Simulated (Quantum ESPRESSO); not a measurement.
# Bands by layer and vacuum level of trilayer T-TiS2, part 5 of 5

Aim: the bands that angle-resolved photoemission would see on trilayer T-TiS2, and the vacuum level.

Quantum ESPRESSO 7.5; DFT, PBEsol, plane waves, ultrasoft GBRV pseudopotentials, scalar-relativistic.

So far. Step 2 (Projected DOS and spectra): The DOS rests on a finite mesh, so a small value at the Fermi level is uncertain. At the Fermi level the DOS is 0.52 states/eV a cell, and on the broadened curves Ti 3d holds 47 % of the total there.

The database entry behind the starting cell is an old determination (1949), so it need not match the best structure at ambient conditions.

### Step 6. Bands by layer (continued)

A(k,E), top over k along the path and E. Zero: Fermi level.

Ten even steps from '_' (0.01 eV⁻¹) to '@' (2.74 eV⁻¹), each cell a mean:
```
____........______________________..________________________
__________........______________....................________
@@@@@@%%%%**++==----::......::::--++####%%%%%%%%@@@@@@@@@@@@
******++======++++++--::------++++--::::::::::::::::::--++**
....::--====++++++**%%##==##%%++--::..____________::==--::..
____________________..==@@==....::--======------==::________
________________....::##**##--....________......____________
____________..::::==**::__..++++--::....____________________
________..--::..====::......::----++====--::::::..__________
____..--::__..--::--..______..::..__::--======--==--::..____
++++==::..--==::::____......____::..____........::====++++++
++++++****++==----------==------==**++====++++++++++**++++++
..::--==--::--------++++++++++==::::--::::::--------==--::..
..::::..::====------..______..::----====--::......____::::..
##++----====----::..............::------::::::::::::----==##
--====--::............................::::............::----
________________________________________..::..__....::::____
____________________________________________..::::..________
____________________________________________________________
____________________________________________________________
____________________________________________________________
____________________________________________________________
```
Columns: k along the path (Å⁻¹) from 0 to 2.90; rows upwards: E (eV) from -7.7 to 2.87.

A(k,E), middle over k along the path and E. Zero: Fermi level.

Values in eV⁻¹, 12 rows by 16 columns, each cell a mean:
```
0.21 0.38 0.40 0.38 0.37 0.13 0.07 0.09 0.25 0.47 0.34 0.25 0.20 0.18 0.16 0.19
2.07 1.96 1.90 1.71 1.35 0.94 0.73 0.84 1.32 1.64 1.67 1.83 1.94 1.96 1.94 2.08
0.90 0.96 1.02 1.06 1.39 2.00 2.23 2.12 1.48 0.95 0.61 0.39 0.32 0.77 0.97 0.90
0.05 0.06 0.07 0.13 0.44 1.03 2.39 1.78 0.61 0.48 0.52 0.69 0.75 0.31 0.07 0.05
0.06 0.09 0.48 0.80 1.15 1.47 0.29 0.83 1.49 1.27 0.93 0.85 0.82 0.45 0.11 0.06
1.27 1.25 0.94 1.16 1.15 0.49 0.37 0.39 0.80 0.52 0.97 0.93 0.84 1.21 1.26 1.26
1.32 1.48 1.92 1.62 1.45 1.69 1.91 1.81 1.52 1.76 1.63 1.77 1.94 1.92 1.61 1.32
0.90 1.02 0.88 1.15 0.90 0.64 0.43 0.51 0.81 1.01 0.84 0.59 0.45 0.48 0.99 0.94
2.00 1.67 1.38 0.88 0.58 0.19 0.13 0.15 0.35 0.78 1.14 0.76 0.56 0.61 1.06 1.96
0.10 0.11 0.08 0.06 0.18 0.38 0.40 0.39 0.31 0.08 0.15 0.78 0.93 0.95 0.62 0.11
0.02 0.02 0.02 0.02 0.02 0.02 0.02 0.02 0.02 0.02 0.02 0.03 0.05 0.04 0.03 0.03
0.01 0.01 0.01 0.01 0.01 0.01 0.01 0.01 0.01 0.01 0.01 0.01 0.02 0.01 0.01 0.01
```
Columns: k along the path (Å⁻¹) from 0 to 2.90; rows upwards: E (eV) from -7.7 to 2.87.

Peaks of A(k,E) at the labelled points: for each region the eleven nearest the zero at most, each over 6 % of that point's highest, and the highest may be left out; weight and spread sum the levels within three half widths or 0.3 eV, so near peaks share levels. Peaks of the spectral function, the first 40 of 91 rows:

| point | weight on | E (eV) | A (1/eV) | weight near the peak | rms spread of levels (eV) |
| --- | --- | --- | --- | --- | --- |
| K | total | -4.18 | 11.68 | 6 | 0.185 |
| K | total | -3.92 | 5.424 | 3 | 0.118 |
| K | total | -3.08 | 4.723 | 1 | 0 |
| K | total | -2.64 | 13.02 | 5 | 0.131 |
| K | total | -2.36 | 12.26 | 8 | 0.196 |
| K | total | -2.16 | 10.28 | 5 | 0.1 |
| K | total | 1.08 | 12.06 | 3 | 0.014 |
| K | total | 1.5 | 10.94 | 6 | 0.119 |
| K | total | 1.64 | 11.86 | 6 | 0.119 |
| K | total | 1.78 | 10.56 | 6 | 0.119 |
| K | top | -4.46 | 1.691 | 1.499 | 0.169 |
| K | top | -4.18 | 3.854 | 1.518 | 0.156 |
| K | top | -3.92 | 1.298 | 1.026 | 0.103 |
| K | top | -3.08 | 1.054 | 0.224 | 0 |
| K | top | -2.64 | 2.764 | 1.257 | 0.133 |
| K | top | -2.38 | 3.139 | 1.739 | 0.185 |
| K | top | -2.16 | 1.963 | 1.114 | 0.101 |
| K | top | 1.08 | 3.455 | 0.85 | 0.012 |
| K | top | 1.64 | 4.036 | 1.694 | 0.107 |
| K | top | 1.76 | 2.939 | 1.694 | 0.107 |
| K | middle | -4.52 | 4.219 | 2.042 | 0.105 |
| K | middle | -4.18 | 1.831 | 1.188 | 0.223 |
| K | middle | -3.92 | 1.671 | 0.657 | 0.125 |
| K | middle | -3.08 | 1.728 | 0.388 | 0 |
| K | middle | -2.64 | 3.199 | 0.883 | 0.1 |
| K | middle | -2.3 | 2.861 | 1.27 | 0.084 |
| K | middle | -2.16 | 3.348 | 1.27 | 0.084 |
| K | middle | 1.06 | 3.949 | 0.993 | 0.017 |
| K | middle | 1.5 | 4.249 | 1.848 | 0.141 |
| K | middle | 1.78 | 3.508 | 1.848 | 0.141 |
| Γ | total | -4.82 | 4.108 | 1 | 0 |
| Γ | total | -3.98 | 4.193 | 1 | 0 |
| Γ | total | -2.9 | 20.47 | 6 | 0.035 |
| Γ | total | -2.16 | 4.351 | 1 | 0 |
| Γ | total | -1.12 | 4.256 | 1 | 0 |
| Γ | total | -0.04 | 16.32 | 7 | 0.098 |
| Γ | total | 0.42 | 24.02 | 6 | 0.012 |
| Γ | total | 1.06 | 4.8 | 1 | 0 |
| Γ | total | 1.38 | 5.086 | 2 | 0.093 |
| Γ | total | 1.56 | 4.914 | 2 | 0.093 |

States with weight above 0.08 nearest the zero at K of the zone, within the window kept, -5.6 to 3.0 eV (levels that the program groups as degenerate share a row):

```
E (eV)  weight, total  weight, top  weight, middle
 -2.63           1.00         0.26            0.05
 -2.38           2.00         0.63            0.14
 -2.30           1.00         0.11            0.44
 -2.15           2.00         0.37            0.69
  1.05           1.00         0.16            0.61
  1.07           1.00         0.42            0.00
  1.09           1.00         0.26            0.38
  1.49           2.00         0.40            0.96
  1.64           2.00         0.79            0.12
  1.78           2.00         0.50            0.77
```

States with weight above 0.08 nearest the zero at Γ of the zone, within the window kept, -5.6 to 3.0 eV (levels that the program groups as degenerate share a row):

```
E (eV)  weight, total  weight, top  weight, middle
 -1.13           1.00         0.28            0.10
 -0.21           2.00         0.18            1.21
 -0.10           1.00         0.19            0.33
 -0.04           2.00         0.54            0.01
  0.04           2.00         0.36            0.62
  0.41           2.00         0.33            1.23
  0.43           2.00         0.86            0.01
  0.44           2.00         0.53            0.75
  1.05           1.00         0.24            0.30
  1.38           1.00         0.27            0.08
```

States with weight above 0.08 nearest the zero at M of the zone, within the window kept, -5.6 to 3.0 eV (levels that the program groups as degenerate share a row):

| E (eV) | weight, total | weight, top | weight, middle |
| --- | --- | --- | --- |
| -1.74 | 1.00 | 0.15 | 0.51 |
| -1.48 | 1.00 | 0.30 | 0.01 |
| -1.32 | 1.00 | 0.16 | 0.40 |
| -1.24 | 1.00 | 0.17 | 0.35 |
| 0.00 | 1.00 | 0.23 | 0.39 |
| 0.14 | 1.00 | 0.33 | 0.03 |
| 0.20 | 1.00 | 0.14 | 0.46 |
| 1.49 | 1.00 | 0.18 | 0.61 |
| 1.50 | 1.00 | 0.48 | 0.00 |
| 1.50 | 1.00 | 0.29 | 0.39 |

### Step 7. Results

- work function: 5.85 eV

What this shows: The Fermi level of trilayer T-TiS2 lies 5.85 eV below the vacuum. The run has no spin polarisation and ends without a clear gap; magnetic or distorted states weren't searched for. The k-mesh is coarse for a metal, so the DOS at the Fermi level and fine peaks carry mesh artefacts. The in-plane lattice is the parent's, not this functional's own. Small or evenly spaced maxima in the DOS and spectra can be ripples of the k-mesh.

Wall times in the study that this comes from, which may hold more runs than are used here (TiS2, cutoff 544.2 eV), on shared hosts:

| program | run | level | atoms | k-mesh | hardware | wall time |
| --- | --- | --- | --- | --- | --- | --- |
| Quantum ESPRESSO's pw.x | SCF | PBEsol | 3 | 12×12×6 | 4 MPI ranks of Arm Neoverse V1 | 15 s |
| Quantum ESPRESSO's projwfc.x | projections | PBEsol | 3 | 12×12×6 | 4 MPI ranks of Arm Neoverse V1 | 1.4 s |
| Quantum ESPRESSO's pw.x | relaxation of atoms | PBEsol+D3(BJ) | 9 | 6×6×1 | 4 MPI ranks of Arm Neoverse V1 | 13 min |
| Quantum ESPRESSO's pw.x | SCF | PBEsol | 9 | 12×12×1 | 4 MPI ranks of Arm Neoverse V1 | 1.8 min |
| Quantum ESPRESSO's pp.x and average.x | post-processing | PBEsol | 9 | 12×12×1 | 1 thread of Arm Neoverse V1 | 2.3 s |
| Quantum ESPRESSO's pw.x | bands at fixed density | PBEsol | 9 | – | 4 MPI ranks of Arm Neoverse V1 | 2.4 min |

Each time is that of one step. Some steps read the files of earlier runs, which need not all be listed here.

[Logs are printed without paths, hosts, clocks, repeated set-up lines and the standing remarks that a program may print on its own settings, such as how far it seeks lower states.]

[Hosts, paths, dates, database ids (printed as entryN), source tags and the programs' standing remarks are cut or masked in the printed files.]

[Maps of the electrostatic potential energy from the unnamed code leave out the sawtooth potential of an applied field or a dipole correction, so their vacuum need not be flat; work functions include it.]
